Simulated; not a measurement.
# Band gap of GeSe (Pnma) from density functionals to GW

Wanted: a ladder of band gaps for GeSe (Pnma), from density functionals to G0W0.

Main program and level: unnamed code; density functionals, hybrids and G0W0, plane waves, PAW.

The database entry behind the starting cell differs from later determinations by our own check (about 0.3 % short), so it need not match the best structure at ambient conditions.

**1. Set-up**

The structure is orthorhombic, space group Pnma (No. 62). The conventional cell has a = 10.790 Å, b = 3.820 Å, c = 4.380 Å, α = 90.00°, β = 90.00°, γ = 90.00°. Nearest to Ge lie 3 Se at 2.54 to 2.58 Å. Nearest to Se lie 3 Ge at 2.54 to 2.58 Å. Farther neighbours and most contacts between anions are not listed.

The cell and positions come from the Crystallography Open Database and are kept as given unless a step says otherwise. The default PAW set here is soft_2. Its files were made with PBE.

**2. PBE on the 2×6×6 mesh**

Levels along a band path and on the mesh show where this functional puts the band edges.

This step: DFT, PBE, plane waves, PAW.

input.yaml

```yaml
crystal:
  lattice:
    - [10.79, 0.0, 0.0]
    - [0.0, 3.82, 0.0]
    - [0.0, 0.0, 4.38]
  atoms:
    - { symbol: Ge, position: [0.121, 0.75, 0.894] }
    - { symbol: Ge, position: [0.621, 0.75, 0.606] }
    - { symbol: Ge, position: [0.379, 0.25, 0.394] }
    - { symbol: Ge, position: [0.879, 0.25, 0.106] }
    - { symbol: Se, position: [0.852, 0.75, 0.497] }
    - { symbol: Se, position: [0.352, 0.75, 0.003] }
    - { symbol: Se, position: [0.648, 0.25, 0.997] }
    - { symbol: Se, position: [0.148, 0.25, 0.503] }
kpoints:
  mp_grid: { grid: [2, 6, 6] }
  band_path:
    path:
      - [[0.0, 0.0, 0.0], [0.5, 0.0, 0.0], [0.5, 0.5, 0.0], [0.0, 0.5, 0.0], [0.0, 0.0, 0.0], [0.0, 0.0, 0.5], [0.5, 0.0, 0.5], [0.5, 0.5, 0.5], [0.0, 0.5, 0.5], [0.0, 0.0, 0.5]]
      - [[0.5, 0.0, 0.0], [0.5, 0.0, 0.5]]
      - [[0.0, 0.5, 0.0], [0.0, 0.5, 0.5]]
      - [[0.5, 0.5, 0.0], [0.5, 0.5, 0.5]]
    npoints: 10
hamiltonian:
  xc: pbe
scf:
  occupations: { method: fermi_dirac, width: 0.02 }
  n_extra_bands: 6
output:
  eigenvalues: true
  write_density: true
  write_potential: true
  elf: true
  volumetric_format: npy
```

The run is started by

```console
$ dft run input.yaml --threads 3 --pin off --max-ram 64512MiB --backend cuda --events-out ev --progress --plain --runs-dir out --devices 1 --max-vram 24GiB  # rebuilt from the run's record
```

Numbers of over 12 decimals in the logs are rounded to 6 here.

Output:

```text
scf.n_extra_bands = 6 over 60 filled bands (N_el = 120.0): the run solves 66 bands
GPUs: using 1 of 1 available (devices: 1).
Engine: dft, x86_64-unknown-linux-gnu
Pseudopotentials: kind: paw
Pseudopotential: Ge, paw, valence charge 14, recommended cutoff 420 eV (normal), Ge.paw
Pseudopotential: Se, paw, valence charge 16, recommended cutoff 420 eV (normal), Se.paw
Functional definition: PBE
  parameter kappa = 0.804
  parameter beta = 0.066725
  exchange = pbe_x(kappa = kappa, mu = beta*pi^2/3)
  correlation = pbe_c(beta = beta)
device memory: the entry about to start is reckoned to put 4.1 GiB on a device that reports 71.4 GiB free (of which the cap on the GPU budget leaves the run 24.0 GiB)
GPU FFT provider: cuFFT
GPU libraries: cuBLAS 13.8.1, cuFFT 12.4.0, cuSOLVER 12.3.2
Crystal: 8 atoms, lattice volume = 180.534 Å³
Basis set: ecut = 420 eV, 3547 PW (Γ)
Bands: 66, of which v1, the nominal top of the filled ones, is band 60 counted from 1 (59 counted from 0)
Symmetry: 8 space group operations
Space group: Pnma (ITA 62), of the structure as read, at distance tolerance 5.7e-5 Å
k-points: 32 of 72
Non-local potential: Ge, projectors of the file, l = 0: 2, l = 1: 2, l = 2: 3, l = 3: 1
Non-local potential: Se, projectors of the file, l = 0: 2, l = 1: 2, l = 2: 3, l = 3: 1
PAW form: soft (Blöchl's): semilocal exchange-correlation on the pseudo side does not see the compensation charge
PAW one-centre angular grid: Ge, 590 points (default); XC on 64 Gauss nodes
PAW one-centre angular grid: Se, 590 points (default); XC on 64 Gauss nodes
Initial density: superposition of atomic densities (neutral atoms: chi_scale 0, normalization atom), corrected by the library's trained network
Initial wavefunctions: pseudopotential atomic-orbital guess
GPU buffer pool allocated for 60750 grid points (all kernels)
GPU transforms: local potential and band sums: pruned to the plane-wave sphere, on 75×25×30
Functional: x = pbe(κ = 0.804, μ = 0.219515), c = pbe(β = 0.066725)
SCF iter   1: F=—  HF=-39057.912961 eV  |F-HF|=—  |Δ(HF+E_count)|=         —  Δρ=1.32e-3  dr2=3.71e-3  ethr=1.77e-3  ⟨swp⟩=6.0  Hψ=7687  notcnv=0
preconditioner: auto → Resta (q_TF=auto, 2.549 Å⁻¹)  ε∞=3.0  [insulator: Δε(μ)=0.636 eV  Ē_g=17.654 eV  σ=0.020 eV  W_gap=1.00  n_scr=56 (ndim 8)  ℏωp=24.7 eV  f_vac=0.000  D(μ)=0.00/eV (n_scr^D=0)  ε∞_Penn≈3.0]
SCF iter   2: F=—  HF=-39057.911807 eV  |F-HF|=—  |Δ(HF+E_count)|=   1.15e-3  Δρ=7.11e-4  dr2=8.77e-4  ethr=3.09e-6  ⟨swp⟩=2.0  Hψ=4608  notcnv=0  defer=20
SCF iter   3: F=—  HF=-39057.912390 eV  |F-HF|=—  |Δ(HF+E_count)|=   5.83e-4  Δρ=1.98e-4  dr2=6.82e-5  ethr=7.31e-7  ⟨swp⟩=2.0  Hψ=4009  notcnv=0  defer=28
SCF iter   4: F=—  HF=-39057.912395 eV  |F-HF|=—  |Δ(HF+E_count)|=   4.91e-6  Δρ=8.41e-5  dr2=1.23e-5  ethr=5.69e-8  ⟨swp⟩=2.0  Hψ=4000  notcnv=0  defer=27
SCF iter   5: F=—  HF=-39057.912404 eV  |F-HF|=—  |Δ(HF+E_count)|=   9.31e-6  Δρ=2.10e-5  dr2=9.14e-7  ethr=1.03e-8  ⟨swp⟩=2.0  Hψ=2752  notcnv=0  defer=27
SCF iter   6: F=—  HF=-39057.912405 eV  |F-HF|=—  |Δ(HF+E_count)|=   6.78e-7  Δρ=8.99e-6  dr2=1.12e-7  ethr=7.61e-10  ⟨swp⟩=2.0  Hψ=3556  notcnv=0  defer=27
SCF iter   7: F=-39057.912405 eV  HF=-39057.912405 eV  |F-HF|=1.34e-8  |Δ(HF+E_count)|=   9.07e-8  Δρ=3.22e-6  dr2=1.32e-8  ethr=8.33e-11  ⟨swp⟩=6.2  Hψ=5790  notcnv=0
SCF 1 converged in 7 iterations: F = -39057.912405 eV  dr2 = 1.32e-8
[...]
device memory: the entry about to start is reckoned to put 3.6 GiB on a device that reports 71.3 GiB free (of which the cap on the GPU budget leaves the run 24.0 GiB)
NSCF: frozen V_eff on 124 k-points
SCF converged after 7 iterations
Free energy (F): -39057.912405 eV
Harris-Foulkes:  -39057.912405 eV  (|F-HF|=1.34e-8)
Internal energy: -39057.912405 eV  (E = F + TS)
E sigma→0 (E₀):  -39057.912405 eV
Fermi energy:    9.219343 eV
--- Per-component energies (eV) ---
  E_band       = -2050.703764
  E_kinetic    = 914.136918
  E_local      = -18633.640752  (includes V_loc(G=0)·N_el)
  E_nonlocal   = -725.160745
  E_hartree    = 8692.675724
  E_xc         = -719.385572
  E_vxc        = -650.638920  (∫ρ·V_xc dr)
  E_paw        = -15705.626474  (= ΣΔE_a)
  E_vpaw       = -340.756831  (= ΣTr[D̂ρ^β])
  E_aug_tail   = -0.001201  (compensation charges beyond the density's cutoff)
  E_ewald      = -12880.910302
  E_smearing   = -0.000000  (= −TS)
  E_closure    = -0.000000  (closes the sum)
  Σ components = -39057.912405   (vs F -39057.912405, Δ=0.00e0)
--- Band table (eV; the first three rows and the last of 32) ---
  k-point 0: bands = [... 56 lower, 7.5562, 7.7846, 8.0652, 8.7974, 9.5305, 11.5433, 11.6339, 11.6556, ... 2 higher]
  k-point 1: bands = [... 56 lower, 7.5495, 7.5908, 8.2485, 8.7089, 9.6775, 10.9821, 11.5239, 11.6550, ... 2 higher]
  k-point 2: bands = [... 56 lower, 7.4027, 8.3459, 8.3940, 8.8943, 9.9987, 10.3011, 10.4964, 10.9717, ... 2 higher]
  k-point 31: bands = [... 56 lower, 7.3891, 7.3891, 7.3891, 7.3891, 11.4494, 11.4494, 11.4494, 11.4494, ... 2 higher]
```

The job ended after 4.6 s (1 × NVIDIA H100 80GB HBM3 (shared by 3 runs) with 3 threads of AMD EPYC 7R13 (Zen 3), shared host; peak memory 1.1 GiB; 5.1 s of CPU time).

This step gave:

```yaml
filled_bands: 60
gap: 0.6362 eV
valence_top_at: k = (0.000, 0.000, 0.333)
conduction_bottom_at: Γ
least_direct_gap: 0.7331 eV
```

Over mesh and path the gap is 0.636 eV, from k = (0.000, 0.000, 0.333) to k = Γ. The least direct gap found is 0.733 eV, at k = Γ.

**3. PBE+SOC on the 2×6×6 mesh**

This run has two-component orbitals with spin-orbit coupling.

This step: DFT, PBE with spin-orbit coupling, plane waves, PAW.

input.yaml, the sections that differ from step 2:

```yaml
kpoints:
  mp_grid: { grid: [2, 6, 6] }
  band_path:
    path:
      - [0.0, 0.0, 0.0]
      - [0.5, 0.0, 0.0]
      - [0.5, 0.5, 0.0]
      - [0.0, 0.5, 0.0]
      - [0.0, 0.0, 0.5]
      - [0.5, 0.0, 0.5]
      - [0.5, 0.5, 0.5]
      - [0.0, 0.5, 0.5]
      - [0.0, 0.0, 0.3333333333]
    npoints: 1
scf:
  occupations: { method: fermi_dirac, width: 0.02 }
  n_extra_bands: 12
magnetization:
  noncollinear: true
  spin_orbit: true
output:
  eigenvalues: true
# crystal, hamiltonian: as in step 2
```

Output:

```text
[...]
GPUs: using 1 of 1 available (devices: 1).
[...]
non-collinear run that drives no moment, with spin-orbit: no starting moment large enough to seed its density (crystal.atoms[].spin), no starting occupations that ask for one, no magnetisation constraint and no magnetic field, so the semilocal B_xc is pinned to zero
[...]
GPU FFT provider: cuFFT
GPU libraries: cuBLAS 13.8.1, cuFFT 12.4.0, cuSOLVER 12.3.2
Crystal: 8 atoms, lattice volume = 180.534 Å³
Basis set: ecut = 420 eV, 3547 PW (Γ)
Bands: 132, of which v1, the nominal top of the filled ones, is band 120 counted from 1 (119 counted from 0)
Symmetry: 8 space group operations + 8 with time reversal
[...]
k-points: 32 of 72
Projection manifold: j_resolved (fully-relativistic pseudo-atomic orbitals)
[...]
GPU buffer pool allocated for 60750 grid points (all kernels)
[...]
site 3: m = (+0.0000, +0.0000, +0.0000) μB, |m| = 0.0000 μB  (R = 1.05 Å)
  site 4: m = (+0.0000, +0.0000, +0.0000) μB, |m| = 0.0000 μB  (R = 1.05 Å)
  site 5: m = (+0.0000, +0.0000, +0.0000) μB, |m| = 0.0000 μB  (R = 1.05 Å)
  site 6: m = (+0.0000, +0.0000, +0.0000) μB, |m| = 0.0000 μB  (R = 1.05 Å)
  site 7: m = (+0.0000, +0.0000, +0.0000) μB, |m| = 0.0000 μB  (R = 1.05 Å)
Free energy (F): -39058.963579 eV
[...]
Internal energy: -39058.963579 eV  (E = F + TS)
E sigma→0 (E₀):  -39058.963579 eV
Fermi energy:    9.226532 eV
[...]
--- Band table (eV; the first three rows and the last of 32) ---
  k-point 0: bands = [... 116 lower, 8.0827, 8.0827, 8.8149, 8.8149, 9.5259, 9.5259, 11.5344, 11.5344, ... 8 higher]
  k-point 1: bands = [... 116 lower, 8.2466, 8.2466, 8.7354, 8.7354, 9.6711, 9.6711, 10.9791, 10.9791, ... 8 higher]
  k-point 2: bands = [... 116 lower, 8.4143, 8.4143, 8.9133, 8.9133, 9.9874, 9.9874, 10.3070, 10.3070, ... 8 higher]
  k-point 31: bands = [... 116 lower, 7.4306, 7.4306, 7.4306, 7.4306, 11.4226, 11.4226, 11.4226, 11.4226, ... 8 higher]
[key lines of the parts left out:]
SCF converged after 9 iterations
Magnetization: |M| = 0.0000 μB,  M = (+0.0000, +0.0000, +0.0000) μB
```

It took 8.8 s on 1 × NVIDIA H100 80GB HBM3 (shared by 3 runs) with 3 threads; peak memory 1.2 GiB.

Numbers from this step:

- gap: 0.6126 eV
- valence top at: k = (0.000, 0.000, 0.333)
- conduction bottom at: Γ
- least direct gap: 0.7109 eV

Over mesh and listed points the gap is 0.613 eV, from k = (0.000, 0.000, 0.333) to k = Γ. The least direct gap found is 0.711 eV, at k = Γ. PBE+SOC against PBE: 0.613 − 0.636 = −0.023 eV, with the same mesh, set of files (read in its fully relativistic form for the spin-orbit run) and cutoff, and both edges at the same k points. The spin-orbit run sees mesh and listed points alone, so its gap is an upper bound: the coupling can move an edge off these points, and the change over the zone, its sign included where it is small, is not known.

**4. HSE06 on the 2×4×4 mesh**

HSE06 mixes in a quarter of exact exchange at short range.

This step: DFT, HSE06, plane waves, PAW.

input.yaml, as its differences from that of step 3:

```diff
@@ -15,3 +15,3 @@
 kpoints:
-  mp_grid: { grid: [2, 6, 6] }
+  mp_grid: { grid: [2, 4, 4] }
   band_path:
@@ -29,9 +29,6 @@
 hamiltonian:
-  xc: pbe
+  xc: hse06
 scf:
-  occupations: { method: fermi_dirac, width: 0.02 }
-  n_extra_bands: 12
-magnetization:
-  noncollinear: true
-  spin_orbit: true
+  occupations: { method: fixed }
+  n_extra_bands: 6
 output:
```

Output:

```text
[...]
GPUs: using 1 of 1 available (devices: 1).
[...]
davidson cushion auto → on  (no smearing: the cushion is to keep the highest requested band from converging to the state above it; pin scf.eigensolver.cushion to override)
[...]
GPU FFT provider: cuFFT
GPU libraries: cuBLAS 13.8.1, cuFFT 12.4.0, cuSOLVER 12.3.2
Crystal: 8 atoms, lattice volume = 180.534 Å³
Basis set: ecut = 420 eV, 3547 PW (Γ)
[...]
Fermi energy:    8.459044 eV
[...]
--- Band table (eV; the first three rows and the last of 18) ---
  k-point 0: bands = [... 56 lower, 7.0263, 7.3243, 7.5991, 8.4590, 9.7028, 11.7912, 11.9261, 12.0390, ... 2 higher]
  k-point 1: bands = [... 56 lower, 6.9683, 7.4694, 8.1890, 8.3467, 10.1462, 10.6623, 11.2491, 11.6031, ... 2 higher]
  k-point 2: bands = [... 56 lower, 7.5773, 7.5773, 8.2246, 8.2246, 10.4321, 10.4321, 11.2496, 11.2496, ... 2 higher]
  k-point 17: bands = [... 56 lower, 6.8534, 6.8534, 6.8534, 6.8534, 11.7366, 11.7366, 11.7366, 11.7366, ... 2 higher]
[key lines of the parts left out:]
Free energy (F): -39066.972655 eV
```

Elapsed: 67 s, on 1 × NVIDIA H100 80GB HBM3 (shared by 3 runs) with 3 threads; peak memory 1.6 GiB.

This step gave:

| Quantity | Value |
| --- | --- |
| gap | 1.128 eV |
| valence top at | k = (0.000, 0.000, 0.333) |
| conduction bottom at | Γ |
| least direct gap | 1.244 eV |
| exact-exchange fraction | 0.25 |

Over mesh and listed points the gap is 1.128 eV, from k = (0.000, 0.000, 0.333) to k = Γ. The least direct gap found is 1.244 eV, at k = Γ. On the 2×4×4 mesh alone the same run gives 1.244 eV, so that mesh misses an edge of HSE06: 1.244 − 1.128 = +0.116 eV. HSE06 against PBE: 1.128 − 0.636 = +0.492 eV. The runs also differ in mesh (2×6×6 and 2×4×4), so how much of this comes from the functional alone is not known.

**5. G0W0@PBE, 2×4×4 mesh, 2130 empty bands, screening to 300 eV, hard PAW files**

G0W0 replaces the xc potential by a self-energy built once from the orbitals of the start. Levels are corrected in the window of bands that the input names, at points of the mesh.

This step: G0W0 on PBE, plane waves, PAW.

input.yaml, as its differences from that of step 4:

```diff
@@ -16,20 +16,12 @@
   mp_grid: { grid: [2, 4, 4] }
-  band_path:
-    path:
-      - [0.0, 0.0, 0.0]
-      - [0.5, 0.0, 0.0]
-      - [0.5, 0.5, 0.0]
-      - [0.0, 0.5, 0.0]
-      - [0.0, 0.0, 0.5]
-      - [0.5, 0.0, 0.5]
-      - [0.5, 0.5, 0.5]
-      - [0.0, 0.5, 0.5]
-      - [0.0, 0.0, 0.3333333333]
-    npoints: 1
 hamiltonian:
-  xc: hse06
+  xc: pbe
+  pseudopotentials: { kind: paw, source: dft }
 scf:
   occupations: { method: fixed }
-  n_extra_bands: 6
-output:
-  eigenvalues: true
+gw:
+  n_empty_bands: 2130
+  ecut_chi: 300
+  qp_bands: [v2, c2]
+  qp_kpoints: band_edges
+  screening: { model: contour_deformation }
```

Output:

```text
GPUs: using 1 of 1 available (devices: 1).
[...]
GPU FFT provider: cuFFT
GPU libraries: cuBLAS 13.8.1, cuFFT 12.4.0, cuSOLVER 12.3.2
Crystal: 8 atoms, lattice volume = 180.534 Å³
Basis set: ecut = 820 eV, 9615 PW (Γ)
Bands: 72, of which v1, the nominal top of the filled ones, is band 60 counted from 1 (59 counted from 0)
Symmetry: 8 space group operations
[...]
k-points: 18 of 32
[...]
1    62     11.5176    -9.4483    -3.8734   -13.1555  0.7702    11.3517    11.3513  root
[...]
15    59      8.3813   -15.5609     1.1434   -13.7635  0.7419     7.7156     7.7274  root
    15    60      8.3813   -15.5609     1.1434   -13.7635  0.7419     7.7156     7.7274  root
    15    61     11.4786    -9.3584    -3.8328   -13.0067  0.7679    11.2945    11.2940  root
    15    62     11.4786    -9.3584    -3.8328   -13.0067  0.7679    11.2945    11.2940  root
[key lines of the parts left out:]
SCF converged after 8 iterations
Free energy (F): -39075.039463 eV
Fermi energy:    9.898639 eV
```

It took 6.6 min on 1 × NVIDIA H100 80GB HBM3 (shared by 3 runs) with 3 threads; peak memory 21 GiB; 12 min of CPU time.

This step gave:

| Quantity | Value |
| --- | --- |
| bands summed | 2190 |
| RPA ε∞ on this mesh (eigenvalues) | 13.16, 14.10, 21.60 |
| plane waves in the screening matrix | 2145 |
| G0W0 gap over the corrected points | 1.202 eV |
| k of the valence top | 0, 0, 0 |
| k of the conduction bottom | 0, 0, 0 |
| starting gap on the mesh | 0.7348 eV |
| Z at the valence top | 0.7541 |
| Z at the conduction bottom | 0.7723 |
| least direct G0W0 gap over the corrected points | 1.202 eV |

Over 11 of 18 irreducible mesh points the G0W0 gap is 1.202 eV, direct, at k = Γ. The PBE gap of this run on the mesh is 0.735 eV. The two states that bound the G0W0 gap lie that far apart at the start, so the correction of the gap is 1.202 − 0.735 = +0.467 eV.

(Part 1 of 2 ends here.)

[Paths, hosts, dates, memory and timing lines, banners, echoed tables and standing remarks are left out of the program output.]

[Logs are printed without paths, hosts, clocks, repeated set-up lines and the standing remarks that a program may print on its own settings, such as how far it seeks lower states.]

[Runs of the session that timed out or met a known fault of the program may be left out.]

[Cells called generated may have been cut or substituted from an entry of the Crystallography Open Database or the Materials Project.]

[Hosts, paths, dates, database ids (printed as entryN), source tags and the programs' standing remarks are cut or masked in the printed files.]

[Where an RPA ε∞ is given, it is that of the G0W0 mesh and is not shown converged in it. Names of k-points follow the symmetry that the program found, which can be lower than the space group named. Band edges on a path are those of the sampled points; other points can move an edge, and change direct to indirect where valleys lie close.]

[Hybrid gaps are those of their k-mesh and are not shown converged in it.]
